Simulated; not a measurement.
# MnH2O2: which magnetic order is lowest

A self-consistent run ends on one state, which hangs on the start. Several orders of MnH2O2 are therefore started and their energies compared.

Method: r²SCAN with U = 2 eV on Mn d; plane-wave spin-polarised DFT, collinear, default PAW files, self-consistent single point.

## (1) Set-up

Symmetry: Cm, No. 8, monoclinic system. Conventional cell: a = 5.741 Å, b = 3.317 Å, c = 4.626 Å, α = 90.00°, β = 90.11°, γ = 90.00°. Mn has 6 O at 2.19 to 2.20 Å nearest. Nearest to H lie 1 O at 0.97 Å. H has 1 O at 0.97 Å nearest. O has 1 H at 0.97 Å and 3 Mn at 2.19 to 2.20 Å nearest. Nearest to O lie 1 H at 0.97 Å and 3 Mn at 2.19 to 2.20 Å. Farther neighbours and most contacts between anions are not listed.

Structure file:

```cif
data_structure
_symmetry_space_group_name_H-M 'P 1'
_symmetry_Int_Tables_number 1
_cell_length_a 3.3153
_cell_length_b 3.3153
_cell_length_c 4.6265
_cell_angle_alpha 90.093
_cell_angle_beta 90.093
_cell_angle_gamma 60.038
_cell_volume 44.05
loop_
_atom_site_label
_atom_site_type_symbol
_atom_site_fract_x
_atom_site_fract_y
_atom_site_fract_z
_atom_site_occupancy
Mn1 Mn 0.91290 0.91290 0.02226 1
H2 H 0.57869 0.57869 0.46290 1
H3 H 0.24434 0.24434 0.58113 1
O4 O 0.57926 0.57926 0.25387 1
O5 O 0.24541 0.24541 0.79023 1
```

## (2) Order 1, typed as ferro +

The first start has every moment pointing the same way.

The input, input.yaml:

```yaml
crystal:
  lattice:
    - [2.8705564516, -1.6585866287, 0.0]
    - [2.8705564516, 1.6585866287, 0.0]
    - [-0.0086675888, 0.0, 4.6264882255]
  atoms:
    - { symbol: Mn, position: [0.91289782, 0.91289782, 0.02225726], spin: 4.5 }
    - { symbol: H, position: [0.57868567, 0.57868567, 0.46290034] }
    - { symbol: H, position: [0.24433749, 0.24433749, 0.58113254] }
    - { symbol: O, position: [0.57925873, 0.57925873, 0.25387189] }
    - { symbol: O, position: [0.2454061, 0.2454061, 0.79023397] }
magnetization:
  spin_polarized: true
kpoints:
  mp_grid: { grid: [10, 10, 6] }
hamiltonian:
  xc: r2scan
  hubbard:
    sites: [{ species: Mn, l: d, u_eff: 2.0 }]
    projectors: ortho-atomic
scf:
  occupations: { method: fermi_dirac, width: 0.05 }
checkpoint:
  write: ground.run
  compress: false
  write_wavefunctions: false
  write_every: 100000
```

The run is started by

```sh
dft run input.yaml --threads 4 --pin off --max-ram 8192MiB --backend cpu --events-out ev --progress --plain --runs-dir out
```

Numbers of over 12 decimals in the logs are rounded to 6 here.

The program printed:

```text
Engine: dft, aarch64-unknown-linux-gnu
Pseudopotentials: kind: paw
Pseudopotential: Mn, paw, valence charge 15, recommended cutoff 500 eV (meta_gga), Mn.paw
Pseudopotential: H, paw, valence charge 1, recommended cutoff 500 eV (meta_gga), H.paw
Pseudopotential: O, paw, valence charge 6, recommended cutoff 500 eV (meta_gga), O.paw
Functional definition: r2SCAN
  parameter k0 = 0.174
  parameter k1 = 0.065
  parameter a1 = 4.9479
  exchange = r2scan_x(k0 = k0, k1 = k1, a1 = a1)
  correlation = r2scan_c
Crystal: 5 atoms, lattice volume = 44.054 Å³
Basis set: ecut = 500 eV, 1121 PW (Γ), exchange–correlation on 100×100×144 points (64 copies of the dense FFT grid, shifted against one another)
Bands: 22, of which v1, the nominal top of the filled ones, is band 15 counted from 1 (14 counted from 0)
Symmetry: 2 space group operations
Space group: Cm (ITA 8), of the structure as read, at distance tolerance 3.5e-5 Å
Magnetic group: BNS 8.32 (UNI 39), of the structure as read, at distance tolerance 3.5e-5 Å
k-points: 172 of 600 (time reversal used)
Non-local potential: Mn, projectors of the file, l = 0: 3, l = 1: 2, l = 2: 3, l = 3: 1
Non-local potential: H, projectors of the file, l = 0: 2, l = 1: 1
Non-local potential: O, projectors of the file, l = 0: 2, l = 1: 2, l = 2: 1
PAW form: soft (Blöchl's): semilocal exchange-correlation on the pseudo side does not see the compensation charge
PAW frozen core: Mn, regenerated for the run's functional (the file was generated under x = pbe(κ = 0.804, μ = 0.219515), c = pbe(β = 0.066725))
PAW frozen core: O, regenerated for the run's functional (the file was generated under x = pbe(κ = 0.804, μ = 0.219515), c = pbe(β = 0.066725))
PAW one-centre angular grid: Mn, 590 points (default); XC on 160 Gauss nodes
PAW one-centre angular grid: H, 302 points (default); XC on 160 Gauss nodes
PAW one-centre angular grid: O, 302 points (default); XC on 160 Gauss nodes
Initial density: superposition of atomic densities (chi_scale 0.1, normalization cell, long waves kept (reshape's long-wave potential 0.13 eV rms))
Starting moments: Σ|m| = 4.5 μB on 1 of 5 sites
Initial wavefunctions: pseudopotential atomic-orbital guess
Functional: x = r2scan, c = r2scan; τ floored in thin density (d = 2e-4 eV/Å³)
SCF iter   1: F=—  HF=-5078.190813 eV  |F-HF|=—  |Δ(HF+E_count)|=         —  Δρ=1.21e-1 (↑1.21e-1 ↓1.08e-1)  dr2=2.32e1  dr2_τ=8.70e-2  dr2_m=2.53e-1  M=4.844 μB ∫|m|=4.844 μB  β_m=1.00  ethr=3.10e-3  ⟨swp⟩=5.2  Hψ=30783  notcnv=0
preconditioner: auto → none  [metal: Δε(μ)=0.025 eV  Ē_g=14.851 eV  σ=0.050 eV  W_gap=0.12  n_scr=8 (ndim 8)  ℏωp=25.6 eV  f_vac=0.000  D(μ)=2.14/eV (n_scr^D=22)  sad-step TF]
SCF iter   2: F=—  HF=-5075.618804 eV  |F-HF|=—  |Δ(HF+E_count)|=    2.57e0  Δρ=8.45e-2 (↑8.45e-2 ↓3.01e-2)  dr2=5.79e0  dr2_τ=6.16e-2  dr2_m=7.27e-1  M=5.000 μB ∫|m|=5.002 μB  β_m=1.00  ethr=3.10e-3  ⟨swp⟩=3.1  Hψ=18679  notcnv=0  defer=508  κ⁻¹=1.0e0(r=1)
SCF iter   3: F=—  HF=-5073.995688 eV  |F-HF|=—  |Δ(HF+E_count)|=    1.62e0  Δρ=2.60e-2 (↑2.60e-2 ↓1.69e-2)  dr2=8.89e-1  dr2_τ=1.33e-2  dr2_m=3.11e-2  M=5.000 μB ∫|m|=5.003 μB  β_m=1.00  ethr=3.10e-3  ⟨swp⟩=2.9  Hψ=17322  notcnv=0  defer=535  κ⁻¹=1.4e-1(r=2)
SCF iter   4: F=—  HF=-5074.192389 eV  |F-HF|=—  |Δ(HF+E_count)|=   1.97e-1  Δρ=1.57e-2 (↑1.57e-2 ↓1.10e-2)  dr2=1.36e-1  dr2_τ=2.54e-3  dr2_m=8.53e-3  M=5.000 μB ∫|m|=5.001 μB  β_m=1.00  ethr=3.07e-3  ⟨swp⟩=2.6  Hψ=15002  notcnv=0  defer=705  κ⁻¹=3.9e-3(r=3)
SCF iter   5: F=—  HF=-5074.408009 eV  |F-HF|=—  |Δ(HF+E_count)|=   2.16e-1  Δρ=5.34e-3 (↑3.55e-3 ↓5.34e-3)  dr2=1.80e-2  dr2_τ=8.27e-4  dr2_m=1.58e-3  M=5.000 μB ∫|m|=5.001 μB  β_m=1.20  ethr=4.71e-4  ⟨swp⟩=2.7  Hψ=14948  notcnv=0  defer=708
Mixer restart at iter 5: flushing history
spin-set hold released at iteration 5 (site moments contracting): the magnetisation degrees of freedom join the quasi-Newton model from the next iteration; the mixer history was flushed
SCF iter   6: F=—  HF=-5074.463950 eV  |F-HF|=—  |Δ(HF+E_count)|=   5.59e-2  Δρ=2.28e-3 (↑2.28e-3 ↓2.26e-3)  dr2=3.83e-3  dr2_τ=1.45e-4  dr2_m=8.08e-5  M=5.000 μB ∫|m|=5.000 μB  β_m=1.20  ethr=6.20e-5  ⟨swp⟩=2.4  Hψ=15065  notcnv=0  defer=708  κ⁻¹=1.0e0(r=1)
SCF iter   7: F=—  HF=-5074.505050 eV  |F-HF|=—  |Δ(HF+E_count)|=   4.11e-2  Δρ=1.17e-3 (↑1.04e-3 ↓1.17e-3)  dr2=6.84e-4  dr2_τ=2.42e-5  dr2_m=1.73e-5  M=5.000 μB ∫|m|=5.000 μB  β_m=1.20  ethr=1.32e-5  ⟨swp⟩=2.0  Hψ=13631  notcnv=0  defer=708  κ⁻¹=8.2e-2(r=2)
SCF iter   8: F=—  HF=-5074.519632 eV  |F-HF|=—  |Δ(HF+E_count)|=   1.46e-2  Δρ=5.94e-4 (↑5.94e-4 ↓3.26e-4)  dr2=1.25e-4  dr2_τ=2.79e-6  dr2_m=2.23e-5  M=5.000 μB ∫|m|=5.000 μB  β_m=1.20  ethr=2.36e-6  ⟨swp⟩=2.0  Hψ=12935  notcnv=0  defer=708  κ⁻¹=2.7e-2(r=3)
SCF iter   9: F=—  HF=-5074.521848 eV  |F-HF|=—  |Δ(HF+E_count)|=   2.22e-3  Δρ=1.55e-4 (↑1.29e-4 ↓1.55e-4)  dr2=2.56e-5  dr2_τ=4.16e-7  dr2_m=3.85e-7  M=5.000 μB ∫|m|=5.000 μB  β_m=1.20  ethr=4.31e-7  ⟨swp⟩=2.0  Hψ=11853  notcnv=0  defer=708  κ⁻¹=4.4e-3(r=4)
SCF iter  10: F=—  HF=-5074.521886 eV  |F-HF|=—  |Δ(HF+E_count)|=   3.84e-5  Δρ=7.51e-5 (↑7.51e-5 ↓6.73e-5)  dr2=7.22e-6  dr2_τ=9.60e-8  dr2_m=4.09e-8  M=5.000 μB ∫|m|=5.000 μB  β_m=1.20  ethr=8.81e-8  ⟨swp⟩=2.5  Hψ=11359  notcnv=0  defer=708  κ⁻¹=4.8e-4(r=5)
SCF iter  11: F=—  HF=-5074.521892 eV  |F-HF|=—  |Δ(HF+E_count)|=   5.90e-6  Δρ=1.81e-5 (↑1.81e-5 ↓1.70e-5)  dr2=2.86e-7  dr2_τ=3.89e-9  dr2_m=4.21e-9  M=5.000 μB ∫|m|=5.000 μB  β_m=1.20  ethr=2.49e-8  ⟨swp⟩=2.0  Hψ=11848  notcnv=0  defer=708  κ⁻¹=2.1e-5(r=6)
SCF iter  12: F=—  HF=-5074.521893 eV  |F-HF|=—  |Δ(HF+E_count)|=   1.06e-6  Δρ=7.92e-6 (↑7.92e-6 ↓7.28e-6)  dr2=3.60e-8  dr2_τ=8.75e-10  dr2_m=9.54e-10  M=5.000 μB ∫|m|=5.000 μB  β_m=1.20  ethr=3.45e-10  ⟨swp⟩=3.0  Hψ=18872  notcnv=0  κ⁻¹=4.2e-6(r=7)
SCF iter  13: F=-5074.521894 eV  HF=-5074.521894 eV  |F-HF|=7.50e-8  |Δ(HF+E_count)|=   4.20e-7  Δρ=2.60e-6 (↑2.20e-6 ↓2.60e-6)  dr2=2.48e-9  dr2_τ=1.73e-10  dr2_m=4.12e-10  M=5.000 μB ∫|m|=5.000 μB  ethr=1.24e-10  ⟨swp⟩=3.0  Hψ=18836  notcnv=0
SCF 1 converged in 13 iterations: F = -5074.521894 eV  dr2 = 2.48e-9
  greatest PAW one-centre occupation: 1.006 electrons in one spin orbital (limit 2), on the Mn atom at site 0 (counted from 0), in its partial waves of l = 1
this state was not tested for a lower state beside it, because the mixer in use, unlike msr1, does not test its closes by its own steps (another_mixer; see scf.mixing.algorithm and scf.lower_state_search)
SCF converged after 13 iterations
Magnetization: 5.0000 μB (17.0000 up, 12.0000 down)
Absolute magnetization: 5.0003 μB (∫|ρ↑−ρ↓|, with the PAW one-centre terms)
Spin contamination: 0.0047 ħ² per cell (⟨S²⟩ above its minimum at these occupations)
Per-site moments (μB) at R_I (Å): [(4.300557, 0.904132), (0.00328255, 0.398921), (0.00328412, 0.399059), (0.035224, 0.398921), (0.035225, 0.399059)]
Free energy (F): -5074.521894 eV
Harris-Foulkes:  -5074.521894 eV  (|F-HF|=7.50e-8)
Internal energy: -5074.521894 eV  (E = F + TS)
E sigma→0 (E₀):  -5074.521894 eV
Fermi energy:    7.563181 eV
--- Per-component energies (eV) ---
  E_band       = -415.125236
  E_kinetic    = 679.656626
  E_local      = -3411.226524  (includes V_loc(G=0)·N_el)
  E_nonlocal   = 357.553627
  E_hartree    = 1368.777656
  E_xc         = -270.825015
  E_vxc        = -393.552406  (∫ρ·V_xc dr)
  E_hubbard    = 0.248656  (on-site DFT+U / exact-exchange correction)
  E_vhub       = -4.736781  (the Hubbard potential's part of the band-sum identity)
  E_paw        = -1642.497068  (= ΣΔE_a)
  E_vpaw       = -406.737670  (= ΣTr[D̂ρ^β])
  E_aug_tail   = 0.001159  (compensation charges beyond the density's cutoff)
  E_vtau       = 26.362670  (kinetic-family band-sum trace: ∫τ·v_τ [+ j·A + Jᵃ·Aᵃ] dr)
  E_ewald      = -2155.864086
  E_core_change = -0.346925  (= ΣΔE_core)
  E_smearing   = -0.000000  (= −TS)
  E_closure    = -0.000000  (closes the sum)
  Σ components = -5074.521894   (vs F -5074.521894, Δ=0.00e0)
Occupation matrices written to <dir>
```

Wall time 33 s (4 threads of Arm Neoverse V1, shared host); peak memory 0.8 GiB; 1.8 min of CPU time.

Reading the cycles: dr2 is the Hartree energy of the density residual (eV), the measure of convergence; HF is the Harris–Foulkes estimate of the energy, which meets the free energy F at convergence.

Site moment by atom:

| atom | site moment (μB) |
| --- | --- |
| Mn1 | 4.30 |
| H2 | 0.00 |
| H3 | 0.00 |
| O4 | 0.04 |
| O5 | 0.04 |

The run ends ferromagnetic, with moments up to 4.30 μB.

## (3) Order 2, typed as antiferro q=(0,1/2,0) +−

Wavevectors q are in fractions of the reciprocal vectors of the first cell as typed.

Now an order with opposed moments, at the same cutoff and smearing.

The shells start from the occupation matrices of the lowest run so far, in the hope that the orders share one orbital state.

This order needs a doubled cell of 10 atoms.

The input, input.yaml:

```yaml
crystal:
  lattice:
    - [2.8705564516, -1.6585866287, 0.0]
    - [5.7411129032, 3.3171732574, 0.0]
    - [-0.0086675888, 0.0, 4.6264882255]
  atoms:
    - { symbol: Mn, position: [0.91289782, 0.45644891, 0.02225726], spin: 4.5 }
    - { symbol: Mn, position: [0.91289782, 0.95644891, 0.02225726], spin: -4.5 }
    - { symbol: H, position: [0.57868567, 0.289342835, 0.46290034] }
    - { symbol: H, position: [0.57868567, 0.789342835, 0.46290034] }
    - { symbol: H, position: [0.24433749, 0.122168745, 0.58113254] }
    - { symbol: H, position: [0.24433749, 0.622168745, 0.58113254] }
    - { symbol: O, position: [0.57925873, 0.289629365, 0.25387189] }
    - { symbol: O, position: [0.57925873, 0.789629365, 0.25387189] }
    - { symbol: O, position: [0.2454061, 0.12270305, 0.79023397] }
    - { symbol: O, position: [0.2454061, 0.62270305, 0.79023397] }
magnetization:
  spin_polarized: true
kpoints:
  mp_grid: { grid: [10, 5, 6] }
hamiltonian:
  xc: r2scan
  hubbard:
    occupation_matrices:
      a0_more:
        matrix:
          - [0.9972, 0.0, 0.0, 0.0, 0.0]
          - [0.0, 0.9963, 0.0, -0.0019, 0.0]
          - [0.0, 0.0, 0.9963, 0.0, 0.0019]
          - [0.0, -0.0019, 0.0, 0.9958, 0.0]
          - [0.0, 0.0, 0.0019, 0.0, 0.9958]
      a0_less:
        matrix:
          - [0.0128, 0.0, 0.0, 0.0, 0.0]
          - [0.0, 0.0677, 0.0, 0.0337, 0.0]
          - [0.0, 0.0, 0.0677, 0.0, -0.0337]
          - [0.0, 0.0337, 0.0, 0.0514, 0.0]
          - [0.0, 0.0, -0.0337, 0.0, 0.0514]
    sites:
      - { site: 0, l: d, u_eff: 2.0, starting_ns: [{ spin: up, occupation_matrix: a0_more }, { spin: down, occupation_matrix: a0_less }] }
      - { site: 1, l: d, u_eff: 2.0, starting_ns: [{ spin: up, occupation_matrix: a0_less }, { spin: down, occupation_matrix: a0_more }] }
    projectors: ortho-atomic
scf:
  occupations: { method: fermi_dirac, width: 0.05 }
  lower_state_search: "off"
checkpoint:
  write: ground.run
  compress: false
  write_wavefunctions: false
  write_every: 100000
output:
  write_density: true
  write_potential: true
  elf: true
  volumetric_format: npy
```

The program printed:

```text
[...]
Crystal: 10 atoms, lattice volume = 88.108 Å³
Basis set: ecut = 500 eV, 2237 PW (Γ), exchange–correlation on 100×200×144 points (64 copies of the dense FFT grid, shifted against one another)
Bands: 44, of which v1, the nominal top of the filled ones, is band 29 counted from 1 (28 counted from 0)
Symmetry: 1 space group operations
[...]
k-points: 152 of 300 (time reversal used)
[...]
Starting moments: Σ|m| = 9 μB on 2 of 10 sites
Starting magnetic order: antiferromagnet; a translation exchanges its spin sublattices: spin-degenerate at every k-point
[...]
SCF iter   1: F=-10114.281730 eV  HF=-10156.792812 eV  |F-HF|=4.25e1  |Δ(HF+E_count)|=         —  Δρ=1.17e-1 (↑1.17e-1 ↓1.17e-1)  dr2=4.99e1  dr2_τ=1.51e-1  dr2_m=1.62e-1  M=0.000 μB ∫|m|=8.516 μB  β_m=1.00  ethr=3.10e-3  ⟨swp⟩=5.8  Hψ=26194  notcnv=0  defer=36
[...]
spin=Collinear: Resta preconditioning applied to the charge; magnetization (m = ρ↑ − ρ↓) channel mixes plain (no charge-response kernel on spin).
SCF iter   2: F=-10145.936337 eV  HF=-10149.959232 eV  |F-HF|=4.02e0  |Δ(HF+E_count)|=    6.83e0  Δρ=6.12e-2 (↑6.12e-2 ↓6.12e-2)  dr2=7.22e0  dr2_τ=1.40e-1  dr2_m=1.81e0  M=0.000 μB ∫|m|=9.600 μB  β_m=1.00  ethr=3.10e-3  ⟨swp⟩=3.2  Hψ=15682  notcnv=0  defer=981  κ⁻¹=1.0e0(r=1)
[...]
SCF iter  14: F=-10149.045771 eV  HF=-10149.045771 eV  |F-HF|=3.06e-9  |Δ(HF+E_count)|=   2.39e-6  Δρ=2.73e-6 (↑2.73e-6 ↓2.73e-6)  dr2=1.39e-8  dr2_τ=4.03e-10  dr2_m=2.86e-9  M=0.000 μB ∫|m|=9.729 μB  ethr=1.72e-10  ⟨swp⟩=5.0  Hψ=21994  notcnv=0
SCF 1 converged in 14 iterations: F = -10149.045771 eV  dr2 = 1.39e-8
[...]
SCF converged after 14 iterations
Magnetization: 0.0000 μB (29.0000 up, 29.0000 down)
Absolute magnetization: 9.7300 μB (∫|ρ↑−ρ↓|, with the PAW one-centre terms)
[...]
Per-site moments (μB) at R_I (Å): [(4.295539, 0.904132), (-4.295539, 0.904132), (0.000961578, 0.398921), (-0.000961578, 0.398921), (-0.000972125, 0.399059), (0.000972125, 0.399059), (0.010606, 0.398921), (-0.010606, 0.398921), (-0.010717, 0.399059), (0.010717, 0.399059)]
Free energy (F): -10149.045771 eV
[...]
Internal energy: -10149.045771 eV  (E = F + TS)
E sigma→0 (E₀):  -10149.045771 eV
Fermi energy:    7.646756 eV
[...]
--- Specified on-site occupations, and those of the state reported ---
  electrons in the specified blocks: 10.4648 specified, 10.4685 found
  site 0 (l=d) ↓: largest change of an orbital's occupation 0.0021; electrons 0.2510 specified, 0.2532 found; spectral distance 0.0016
  site 1 (l=d) ↑: largest change of an orbital's occupation 0.0021; electrons 0.2510 specified, 0.2532 found; spectral distance 0.0016
[...]
--- Band table (eV; the first three rows and the last of 304) ---
  k-point 0 ↑: bands = [... 25 lower, 4.1080, 4.2783, 5.9076, 6.3681, 8.7453, 10.8871, 11.5687, 11.7891, ... 11 higher]
  k-point 1 ↑: bands = [... 25 lower, 4.1154, 4.2693, 5.9485, 6.3604, 9.1296, 10.9283, 11.5320, 11.7811, ... 11 higher]
  k-point 2 ↑: bands = [... 25 lower, 4.1328, 4.2437, 6.0193, 6.3430, 10.0577, 11.0304, 11.4844, 11.7653, ... 11 higher]
  k-point 151 ↓: bands = [... 25 lower, 4.1182, 4.4120, 5.6455, 5.8996, 11.1495, 11.2799, 11.7362, 12.3150, ... 11 higher]
Occupation matrices written to <dir>
```

Wall time 75 s (4 threads); peak memory 1.4 GiB; 5 min of CPU time.

Site moment by atom:

| atom | site moment (μB) |
| --- | --- |
| Mn1 | 4.30 |
| Mn2 | -4.30 |
| H3 | 0.00 |
| H4 | 0.00 |
| H5 | 0.00 |
| H6 | 0.00 |
| O7 | 0.01 |
| O8 | -0.01 |
| O9 | -0.01 |
| O10 | 0.01 |

The run ends antiferromagnetic, with moments up to 4.30 μB, 0.198 meV an atom below the first run in free energy.

## (4) Start 3: antiferro q=(0,0,1/2) +−

The density is converged from the given moments; the state reached depends on that start.

The shells start from the occupation matrices of the lowest run so far, in the hope that the orders share one orbital state.

This order needs a doubled cell of 10 atoms.

This run holds the same structure in another cell (b 6.631 → 3.315 Å, c 4.626 → 9.253 Å).

The input, input.yaml:

```yaml
crystal:
  lattice:
    - [2.8705564516, -1.6585866287, 0.0]
    - [2.8705564516, 1.6585866287, 0.0]
    - [-0.0173351776, 0.0, 9.252976451]
  atoms:
    - { symbol: Mn, position: [0.91289782, 0.91289782, 0.01112863], spin: 4.5 }
    - { symbol: Mn, position: [0.91289782, 0.91289782, 0.51112863], spin: -4.5 }
    - { symbol: H, position: [0.57868567, 0.57868567, 0.23145017] }
    - { symbol: H, position: [0.57868567, 0.57868567, 0.73145017] }
    - { symbol: H, position: [0.24433749, 0.24433749, 0.29056627] }
    - { symbol: H, position: [0.24433749, 0.24433749, 0.79056627] }
    - { symbol: O, position: [0.57925873, 0.57925873, 0.126935945] }
    - { symbol: O, position: [0.57925873, 0.57925873, 0.626935945] }
    - { symbol: O, position: [0.2454061, 0.2454061, 0.395116985] }
    - { symbol: O, position: [0.2454061, 0.2454061, 0.895116985] }
magnetization:
  spin_polarized: true
kpoints:
  mp_grid: { grid: [10, 10, 3] }
hamiltonian:
  xc: r2scan
  hubbard:
    occupation_matrices:
      a0_more:
        matrix:
          - [0.9967, 0.0001, 0.0002, 0.0, 0.0]
          - [0.0001, 0.996, 0.0001, -0.002, 0.0]
          - [0.0002, 0.0001, 0.9962, 0.0, 0.002]
          - [0.0, -0.002, 0.0, 0.9958, 0.0]
          - [0.0, 0.0, 0.002, 0.0, 0.9958]
      a0_less:
        matrix:
          - [0.0135, -0.0003, -0.0006, -0.0001, 0.0001]
          - [-0.0003, 0.0691, -0.001, 0.0332, -0.0001]
          - [-0.0006, -0.001, 0.068, 0.0001, -0.0333]
          - [-0.0001, 0.0332, 0.0001, 0.0513, -0.0001]
          - [0.0001, -0.0001, -0.0333, -0.0001, 0.0514]
    sites:
      - { site: 0, l: d, u_eff: 2.0, starting_ns: [{ spin: up, occupation_matrix: a0_more }, { spin: down, occupation_matrix: a0_less }] }
      - { site: 1, l: d, u_eff: 2.0, starting_ns: [{ spin: up, occupation_matrix: a0_less }, { spin: down, occupation_matrix: a0_more }] }
    projectors: ortho-atomic
scf:
  occupations: { method: fermi_dirac, width: 0.05 }
  lower_state_search: "off"
checkpoint:
  write: ground.run
  compress: false
  write_wavefunctions: false
  write_every: 100000
```

The program printed:

```text
[...]
Free energy (F): -10149.044757 eV
[...]
Internal energy: -10149.044757 eV  (E = F + TS)
E sigma→0 (E₀):  -10149.044757 eV
Fermi energy:    7.692681 eV
[...]
--- Specified on-site occupations, and those of the state reported ---
  electrons in the specified blocks: 10.4676 specified, 10.4686 found
[...]
Occupation matrices written to <dir>
[key lines of the parts left out:]
SCF converged after 14 iterations
Magnetization: 0.0000 μB (29.0000 up, 29.0000 down)
```

Wall time 57 s (4 threads); peak memory 1.4 GiB; 3.7 min of CPU time.

Site moment by atom:

| atom | site moment (μB) |
| --- | --- |
| Mn1 | 4.30 |
| Mn2 | -4.30 |
| H3 | 0.00 |
| H4 | 0.00 |
| H5 | 0.00 |
| H6 | 0.00 |
| O7 | 0.03 |
| O8 | -0.03 |
| O9 | -0.03 |
| O10 | 0.03 |

The run ends antiferromagnetic, with moments up to 4.30 μB, 0.0969 meV an atom below the first run in free energy.

(Continued in part 2 of 2.)

[Logs and program files are shortened in this print: banners, set-up blocks, solver, clock and traceback lines can be left out without a mark of their own.]

[Logs are printed without paths, hosts, clocks, repeated set-up lines and the standing remarks that a program may print on its own settings, such as how far it seeks lower states.]

[Hosts, paths, dates, database ids (printed as entryN), source tags and the programs' standing remarks are cut or masked in the printed files.]

[Where a cell is said to come from a database of computed structures, the database is the Materials Project.]
